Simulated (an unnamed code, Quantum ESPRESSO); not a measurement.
# BAs [001], zinc blende: pulling along c

The c axis is held at a set length while the cell relaxes sideways. How do the lateral strain and the stress follow? The strained cell has c along the load; unstrained it is a = 3.3798 Å, b = 3.3798 Å, c = 4.7798 Å, α = 90.00°, β = 90.00°, γ = 90.00°, with 4 atoms.

Calculated with Quantum ESPRESSO 7.5, PBEsol, GBRV 1.5 ultrasoft potentials, cutoff 680 eV, Fermi–Dirac smearing 0.02 eV, k-mesh 8×8×6, no spin polarisation, no spin-orbit coupling.

Relaxed positions at 0 %:

```
atom       x       y       z
  As  0.5000  0.0000  0.7500
  As  0.0000  0.5000  0.2500
   B  0.0000  0.0000  0.0000
   B  0.5000  0.5000  0.5000
```

```
ε_c (%)   a (Å)   c (Å)  ε_a (%)  σ (GPa, tension positive)
     −3  3.4032  4.6364    0.690                      −7.24
     −2  3.3950  4.6842    0.448                      −4.84
      0  3.3798  4.7798    0.000                       0.04
      1  3.3731  4.8276   −0.199                       2.52
      2  3.3668  4.8754   −0.385                       5.01
      3  3.3609  4.9232   −0.559                       7.50
```

**Question.** Fit both responses and give the free strain and the stress at −1 %, a row left out above.

Least squares with y = y0 + y1 ε + y2 ε² (ε in %) gives ε_a = 0.002 + (−0.2082) ε + (0.0072) ε² and σ = 0.05 + (2.459) ε + (0.009) ε² GPa. The linear terms put the ratio of free to applied strain at −0.208 and the Young modulus at 246 GPa.

At −1 % the free strain comes out as 0.217 %. The run itself gives 0.219 %, so the estimate misses by 0.002 %; the fitted rows themselves lie up to 0.002 % off the law.

The stress comes out as −2.40 GPa. The run itself gives −2.41 GPa, so the estimate misses by 0.01 GPa, a rounding's worth.

Along a cube axis ν = C12/(C11 + C12) and Y = (C11 − C12)(C11 + 2C12)/(C11 + C12), so C11 = Y(1 − ν)/[(1 + ν)(1 − 2ν)] = 276 GPa and C12 = 73 GPa. Measured: 285 and 79.5 GPa (arxiv:1911.11281).

The same fit over all rows at other levels or in other programs gives the strain ratio = −0.206 with PBEsol (unnamed code).

Measured cost of this study's runs, whether or not they are used above (PBEsol, BAs), on shared hosts:

| program | run | atoms | k-mesh | cutoff | hardware | runs | wall time |
| --- | --- | --- | --- | --- | --- | --- | --- |
| unnamed code | cell relaxation | 2 | 10×10×10 | 600 eV | 4 threads of Arm Neoverse V1 | 1 | 4.6 s |
| unnamed code | cell relaxation and bands | 4 | 8×8×6 | 600 eV | 4 threads of Arm Neoverse V1 | 7 | 13 to 18 s each |

[Logs are printed without paths, hosts, clocks, repeated set-up lines and the standing remarks that a program may print on its own settings, such as how far it seeks lower states.]
